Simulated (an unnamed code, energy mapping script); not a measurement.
## VCl2O monolayer: energy mapping under LDA+U (2.56 eV)

How strongly do the moments of VCl2O monolayer couple under LDA+U (2.56 eV)? The plan is to run several orders and fit a Heisenberg model.

Program: the unnamed code. Level of theory: LDA with U = 2.56 eV on V d, ortho-atomic projectors, low accuracy preset, anderson mixing with step 0.5; plane waves, U on orthogonalised atomic orbitals unless named otherwise, collinear spin, no spin–orbit coupling. Results are calculated unless marked as measured.

Most raw output is cut from this account.

## Step 1: The starting structure

The cell holds 4 atoms: 1 V, 2 Cl and 1 O. Its edges and angles: a = 3.642 Å, b = 3.518 Å, c = 18.329 Å, α = 90.0°, β = 90.0°, γ = 90.0°. It derives from VCl2O. one layer cut from the bulk crystal, unrelaxed, 15 A of vacuum. Vacuum lies along c.

Structure file:

```cif
data_structure
_symmetry_space_group_name_H-M 'P 1'
_symmetry_Int_Tables_number 1
_cell_length_a 3.6422
_cell_length_b 3.5179
_cell_length_c 18.3294
_cell_angle_alpha 90.000
_cell_angle_beta 90.000
_cell_angle_gamma 90.000
_cell_volume 234.85
loop_
_atom_site_label
_atom_site_type_symbol
_atom_site_fract_x
_atom_site_fract_y
_atom_site_fract_z
_atom_site_occupancy
V1 V 0.50000 0.00000 0.50000 1
Cl2 Cl 0.50000 0.50000 0.40918 1
Cl3 Cl 0.50000 0.50000 0.59082 1
O4 O 0.00000 0.00000 0.50000 1
```

The cell comes from a database of computed structures, and need not be the one that the compound takes in experiment.

A Hubbard U penalises fractional filling of the shell. It raises the cost of virtual hops to the neighbours, so couplings that rest on such hops usually weaken. Settings are also changed on purpose: low accuracy preset, anderson mixing with step 0.5.

## Step 2: A run to fix the orbital filling

A corrected shell can settle in several orbital fillings. One parallel run, with an occupation width a fifth wider than the orders use, therefore is to supply the occupation matrices. All orders start from them.

input.yaml

```yaml
crystal:
  lattice:
    - [3.64216, 0.0, 0.0]
    - [0.0, 3.517888, 0.0]
    - [0.0, 0.0, 18.329395]
  atoms:
    - { symbol: V, position: [0.5, 0.0, 0.5], spin: 2.0 }
    - { symbol: Cl, position: [0.5, 0.5, 0.409179] }
    - { symbol: Cl, position: [0.5, 0.5, 0.590821] }
    - { symbol: O, position: [0.0, 0.0, 0.5] }
magnetization:
  spin_polarized: true
kpoints:
  mp_grid: { grid: [7, 7, 1] }
hamiltonian:
  xc: lda
  hubbard:
    sites: [{ species: V, l: d, u_eff: 2.56 }]
    projectors: ortho-atomic
scf:
  occupations: { method: fermi_dirac, width: 0.06 }
  mixing: { algorithm: anderson, beta: 0.5 }
output:
  eigenvalues: true
accuracy: low
```

Run with:

```console
dft run input.yaml --threads 4 --pin off --max-ram 8192MiB --backend cpu --events-out ev --progress --plain --runs-dir out
```

Wall time 5.9 s (4 threads of Arm Neoverse V1, shared host); peak memory 0.58 GiB.

Residual by cycle:

cycle, log10 residual and a bar from the least value:
```
        1        1.1 ##############################
        3        0.4 ############################
        4       -0.2 ###########################
        6       -1.5 #######################
        7       -2.6 ####################
        9       -2.6 ####################
       10       -4.1 ################
       12       -5.3 #############
       13       -5.8 ############
       15       -8.0 ######
       16       -8.6 #####
       18      -10.5
```

The run finished with changed settings (acc = "low" and mix = ["anderson", 0.5]); it serves as a test.

## Step 3: Run 1 (parallel; cell A, 8 atoms)

Each cell gets its own parallel run on the same mesh, so that most of the mesh error cancels in the differences.

input.yaml

```yaml
crystal:
  lattice:
    - [3.64216, 3.517888, 0.0]
    - [0.0, 7.035776, 0.0]
    - [0.0, 0.0, 18.329395]
  atoms:
    - { symbol: V, position: [0.5, 0.75, 0.5], spin: 2.0 }
    - { symbol: V, position: [0.5, 0.25, 0.5], spin: 2.0 }
    - { symbol: Cl, position: [0.5, 0.0, 0.409179] }
    - { symbol: Cl, position: [0.5, 0.5, 0.409179] }
    - { symbol: Cl, position: [0.5, 0.0, 0.590821] }
    - { symbol: Cl, position: [0.5, 0.5, 0.590821] }
    - { symbol: O, position: [0.0, 0.0, 0.5] }
    - { symbol: O, position: [0.0, 0.5, 0.5] }
magnetization:
  spin_polarized: true
kpoints:
  mp_grid: { grid: [7, 7, 1] }
hamiltonian:
  xc: lda
  hubbard:
    sites:
      - { species: V, l: d, u_eff: 2.56 }
      - { site: 0, l: d, u_eff: 2.56, starting_ns: [{ spin: up, occupation_matrix: v1_major }, { spin: down, occupation_matrix: v1_minor }] }
      - { site: 1, l: d, u_eff: 2.56, starting_ns: [{ spin: up, occupation_matrix: v1_major }, { spin: down, occupation_matrix: v1_minor }] }
    projectors: ortho-atomic
    occupation_matrices:
      v1_major:
        matrix:
          - [0.841, 0.0, 0.0, 0.265, 0.0]
          - [0.0, 0.289, 0.0, 0.0, 0.0]
          - [0.0, 0.0, 0.327, 0.0, 0.0]
          - [0.265, 0.0, 0.0, 0.522, 0.0]
          - [0.0, 0.0, 0.0, 0.0, 0.295]
      v1_minor:
        matrix:
          - [0.122, 0.0, 0.0, -0.107, 0.0]
          - [0.0, 0.203, 0.0, 0.0, 0.0]
          - [0.0, 0.0, 0.265, 0.0, 0.0]
          - [-0.107, 0.0, 0.0, 0.261, 0.0]
          - [0.0, 0.0, 0.0, 0.0, 0.207]
scf:
  occupations: { method: fermi_dirac, width: 0.05 }
  mixing: { algorithm: anderson, beta: 0.5 }
output:
  eigenvalues: true
accuracy: low
```

Elapsed: 25 s, on 4 threads; peak memory 1.2 GiB; 89 s of CPU time.

The run ends ferromagnetic.

## Step 4: Compensated +− start in cell A (8 atoms)

This order reverses 2 of the 2 neighbours at 3.52 Å, 2 of the 2 neighbours at 3.64 Å and 0 of the 4 neighbours at 5.06 Å, counted for an average magnetic atom.

input.yaml: that of step 3 with these lines changed.

```diff
@@ -7,3 +7,3 @@
     - { symbol: V, position: [0.5, 0.75, 0.5], spin: 2.0 }
-    - { symbol: V, position: [0.5, 0.25, 0.5], spin: 2.0 }
+    - { symbol: V, position: [0.5, 0.25, 0.5], spin: -2.0 }
     - { symbol: Cl, position: [0.5, 0.0, 0.409179] }
@@ -24,3 +24,3 @@
       - { site: 0, l: d, u_eff: 2.56, starting_ns: [{ spin: up, occupation_matrix: v1_major }, { spin: down, occupation_matrix: v1_minor }] }
-      - { site: 1, l: d, u_eff: 2.56, starting_ns: [{ spin: up, occupation_matrix: v1_major }, { spin: down, occupation_matrix: v1_minor }] }
+      - { site: 1, l: d, u_eff: 2.56, starting_ns: [{ spin: up, occupation_matrix: v1_minor }, { spin: down, occupation_matrix: v1_major }] }
     projectors: ortho-atomic
```

The job ended after 15 s (4 threads; peak memory 1.2 GiB; 58 s of CPU time).

The run ends antiferromagnetic, 3.07 meV a magnetic atom above the parallel order of its cell.

## Step 5: Run 3 (parallel; cell B, 8 atoms)

The parallel order again, as the reference for this cell.

This run holds the same structure in another cell (a 5.064 → 7.284 Å, b 7.036 → 3.518 Å, γ 46.0 → 90.0°).

input.yaml

```yaml
crystal:
  lattice:
    - [7.28432, 0.0, 0.0]
    - [0.0, 3.517888, 0.0]
    - [0.0, 0.0, 18.329395]
  atoms:
    - { symbol: V, position: [0.25, 0.0, 0.5], spin: 2.0 }
    - { symbol: V, position: [0.75, 0.0, 0.5], spin: 2.0 }
    - { symbol: Cl, position: [0.25, 0.5, 0.409179] }
    - { symbol: Cl, position: [0.75, 0.5, 0.409179] }
    - { symbol: Cl, position: [0.25, 0.5, 0.590821] }
    - { symbol: Cl, position: [0.75, 0.5, 0.590821] }
    - { symbol: O, position: [0.0, 0.0, 0.5] }
    - { symbol: O, position: [0.5, 0.0, 0.5] }
magnetization:
  spin_polarized: true
kpoints:
  mp_grid: { grid: [4, 7, 1] }
hamiltonian:
  xc: lda
  hubbard:
    sites:
      - { species: V, l: d, u_eff: 2.56 }
      - { site: 0, l: d, u_eff: 2.56, starting_ns: [{ spin: up, occupation_matrix: v1_major }, { spin: down, occupation_matrix: v1_minor }] }
      - { site: 1, l: d, u_eff: 2.56, starting_ns: [{ spin: up, occupation_matrix: v1_major }, { spin: down, occupation_matrix: v1_minor }] }
    projectors: ortho-atomic
    occupation_matrices:
      v1_major:
        matrix:
          - [0.841, 0.0, 0.0, 0.265, 0.0]
          - [0.0, 0.289, 0.0, 0.0, 0.0]
          - [0.0, 0.0, 0.327, 0.0, 0.0]
          - [0.265, 0.0, 0.0, 0.522, 0.0]
          - [0.0, 0.0, 0.0, 0.0, 0.295]
      v1_minor:
        matrix:
          - [0.122, 0.0, 0.0, -0.107, 0.0]
          - [0.0, 0.203, 0.0, 0.0, 0.0]
          - [0.0, 0.0, 0.265, 0.0, 0.0]
          - [-0.107, 0.0, 0.0, 0.261, 0.0]
          - [0.0, 0.0, 0.0, 0.0, 0.207]
scf:
  occupations: { method: fermi_dirac, width: 0.05 }
  mixing: { algorithm: anderson, beta: 0.5 }
output:
  eigenvalues: true
accuracy: low
```

It took 20 s on 4 threads; peak memory 1.1 GiB; 70 s of CPU time.

The run ends ferromagnetic. For each magnetic atom its energy differs from the parallel run of the first cell by 0.20 meV, an error that one common reference would have brought in.

## Step 6: Order 4: compensated +−, cell B of 8 atoms

This order reverses 0 of the 2 neighbours at 3.52 Å, 2 of the 2 neighbours at 3.64 Å and 4 of the 4 neighbours at 5.06 Å, counted for an average magnetic atom.

input.yaml: that of step 5 with these lines changed.

```diff
@@ -7,3 +7,3 @@
     - { symbol: V, position: [0.25, 0.0, 0.5], spin: 2.0 }
-    - { symbol: V, position: [0.75, 0.0, 0.5], spin: 2.0 }
+    - { symbol: V, position: [0.75, 0.0, 0.5], spin: -2.0 }
     - { symbol: Cl, position: [0.25, 0.5, 0.409179] }
@@ -24,3 +24,3 @@
       - { site: 0, l: d, u_eff: 2.56, starting_ns: [{ spin: up, occupation_matrix: v1_major }, { spin: down, occupation_matrix: v1_minor }] }
-      - { site: 1, l: d, u_eff: 2.56, starting_ns: [{ spin: up, occupation_matrix: v1_major }, { spin: down, occupation_matrix: v1_minor }] }
+      - { site: 1, l: d, u_eff: 2.56, starting_ns: [{ spin: up, occupation_matrix: v1_minor }, { spin: down, occupation_matrix: v1_major }] }
     projectors: ortho-atomic
```

It took 9.8 s on 4 threads; peak memory 1.1 GiB.

The run ends antiferromagnetic, 5.25 meV a magnetic atom above the parallel order of its cell.

## Step 7: Parallel start in cell C (8 atoms)

This run holds the same structure in another cell (a 7.284 → 3.642 Å, b 3.518 → 7.036 Å).

input.yaml

```yaml
crystal:
  lattice:
    - [3.64216, 0.0, 0.0]
    - [0.0, 7.035776, 0.0]
    - [0.0, 0.0, 18.329395]
  atoms:
    - { symbol: V, position: [0.5, 0.0, 0.5], spin: 2.0 }
    - { symbol: V, position: [0.5, 0.5, 0.5], spin: 2.0 }
    - { symbol: Cl, position: [0.5, 0.25, 0.409179] }
    - { symbol: Cl, position: [0.5, 0.75, 0.409179] }
    - { symbol: Cl, position: [0.5, 0.25, 0.590821] }
    - { symbol: Cl, position: [0.5, 0.75, 0.590821] }
    - { symbol: O, position: [0.0, 0.0, 0.5] }
    - { symbol: O, position: [0.0, 0.5, 0.5] }
magnetization:
  spin_polarized: true
kpoints:
  mp_grid: { grid: [7, 4, 1] }
hamiltonian:
  xc: lda
  hubbard:
    sites:
      - { species: V, l: d, u_eff: 2.56 }
      - { site: 0, l: d, u_eff: 2.56, starting_ns: [{ spin: up, occupation_matrix: v1_major }, { spin: down, occupation_matrix: v1_minor }] }
      - { site: 1, l: d, u_eff: 2.56, starting_ns: [{ spin: up, occupation_matrix: v1_major }, { spin: down, occupation_matrix: v1_minor }] }
    projectors: ortho-atomic
    occupation_matrices:
      v1_major:
        matrix:
          - [0.841, 0.0, 0.0, 0.265, 0.0]
          - [0.0, 0.289, 0.0, 0.0, 0.0]
          - [0.0, 0.0, 0.327, 0.0, 0.0]
          - [0.265, 0.0, 0.0, 0.522, 0.0]
          - [0.0, 0.0, 0.0, 0.0, 0.295]
      v1_minor:
        matrix:
          - [0.122, 0.0, 0.0, -0.107, 0.0]
          - [0.0, 0.203, 0.0, 0.0, 0.0]
          - [0.0, 0.0, 0.265, 0.0, 0.0]
          - [-0.107, 0.0, 0.0, 0.261, 0.0]
          - [0.0, 0.0, 0.0, 0.0, 0.207]
scf:
  occupations: { method: fermi_dirac, width: 0.05 }
  mixing: { algorithm: anderson, beta: 0.5 }
output:
  eigenvalues: true
accuracy: low
```

The job ended after 18 s (4 threads; peak memory 1.1 GiB).

The run ends ferromagnetic. For each magnetic atom its energy differs from the parallel run of the first cell by 0.44 meV, an error that one common reference would have brought in.

## Step 8: Run 6 (compensated +−; cell C, 8 atoms)

This order reverses 2 of the 2 neighbours at 3.52 Å, 0 of the 2 neighbours at 3.64 Å and 4 of the 4 neighbours at 5.06 Å, counted for an average magnetic atom.

input.yaml: that of step 7 with these lines changed.

```diff
@@ -7,3 +7,3 @@
     - { symbol: V, position: [0.5, 0.0, 0.5], spin: 2.0 }
-    - { symbol: V, position: [0.5, 0.5, 0.5], spin: 2.0 }
+    - { symbol: V, position: [0.5, 0.5, 0.5], spin: -2.0 }
     - { symbol: Cl, position: [0.5, 0.25, 0.409179] }
@@ -24,3 +24,3 @@
       - { site: 0, l: d, u_eff: 2.56, starting_ns: [{ spin: up, occupation_matrix: v1_major }, { spin: down, occupation_matrix: v1_minor }] }
-      - { site: 1, l: d, u_eff: 2.56, starting_ns: [{ spin: up, occupation_matrix: v1_major }, { spin: down, occupation_matrix: v1_minor }] }
+      - { site: 1, l: d, u_eff: 2.56, starting_ns: [{ spin: up, occupation_matrix: v1_minor }, { spin: down, occupation_matrix: v1_major }] }
     projectors: ortho-atomic
```

It took 10 s on 4 threads; peak memory 1.1 GiB; 37 s of CPU time.

The run ends antiferromagnetic, 0.14 meV a magnetic atom below the parallel order of its cell.

## Step 9: Order 7: parallel, cell D of 12 atoms

A new cell needs its own zero of energy.

input.yaml

```yaml
crystal:
  lattice:
    - [10.92648, 0.0, 0.0]
    - [0.0, 3.517888, 0.0]
    - [0.0, 0.0, 18.329395]
  atoms:
    - { symbol: V, position: [0.166666667, 0.0, 0.5], spin: 2.0 }
    - { symbol: V, position: [0.5, 0.0, 0.5], spin: 2.0 }
    - { symbol: V, position: [0.833333333, 0.0, 0.5], spin: 2.0 }
    - { symbol: Cl, position: [0.166666667, 0.5, 0.409179] }
    - { symbol: Cl, position: [0.5, 0.5, 0.409179] }
    - { symbol: Cl, position: [0.833333333, 0.5, 0.409179] }
    - { symbol: Cl, position: [0.166666667, 0.5, 0.590821] }
    - { symbol: Cl, position: [0.5, 0.5, 0.590821] }
    - { symbol: Cl, position: [0.833333333, 0.5, 0.590821] }
    - { symbol: O, position: [0.0, 0.0, 0.5] }
    - { symbol: O, position: [0.333333333, 0.0, 0.5] }
    - { symbol: O, position: [0.666666667, 0.0, 0.5] }
magnetization:
  spin_polarized: true
kpoints:
  mp_grid: { grid: [3, 7, 1] }
hamiltonian:
  xc: lda
  hubbard:
    sites:
      - { species: V, l: d, u_eff: 2.56 }
      - { site: 0, l: d, u_eff: 2.56, starting_ns: [{ spin: up, occupation_matrix: v1_major }, { spin: down, occupation_matrix: v1_minor }] }
      - { site: 1, l: d, u_eff: 2.56, starting_ns: [{ spin: up, occupation_matrix: v1_major }, { spin: down, occupation_matrix: v1_minor }] }
      - { site: 2, l: d, u_eff: 2.56, starting_ns: [{ spin: up, occupation_matrix: v1_major }, { spin: down, occupation_matrix: v1_minor }] }
    projectors: ortho-atomic
    occupation_matrices:
      v1_major:
        matrix:
          - [0.841, 0.0, 0.0, 0.265, 0.0]
          - [0.0, 0.289, 0.0, 0.0, 0.0]
          - [0.0, 0.0, 0.327, 0.0, 0.0]
          - [0.265, 0.0, 0.0, 0.522, 0.0]
          - [0.0, 0.0, 0.0, 0.0, 0.295]
      v1_minor:
        matrix:
          - [0.122, 0.0, 0.0, -0.107, 0.0]
          - [0.0, 0.203, 0.0, 0.0, 0.0]
          - [0.0, 0.0, 0.265, 0.0, 0.0]
          - [-0.107, 0.0, 0.0, 0.261, 0.0]
          - [0.0, 0.0, 0.0, 0.0, 0.207]
scf:
  occupations: { method: fermi_dirac, width: 0.05 }
  mixing: { algorithm: anderson, beta: 0.5 }
output:
  eigenvalues: true
accuracy: low
```

The job ended after 24 s (4 threads; peak memory 1.7 GiB).

The run ends ferromagnetic. For each magnetic atom its energy differs from the parallel run of the first cell by 0.16 meV, an error that one common reference would have brought in.

(Part 1 of 2 ends here.)

[Logs and program files are shortened in this print: banners, set-up blocks, solver, clock and traceback lines can be left out without a mark of their own.]

[Logs are printed without paths, hosts, clocks, repeated set-up lines and the standing remarks that a program may print on its own settings, such as how far it seeks lower states.]

[Hosts, paths, dates, database ids (printed as entryN), source tags and the programs' standing remarks are cut or masked in the printed files.]

[Where a cell is said to come from a database of computed structures, the database is the Materials Project.]
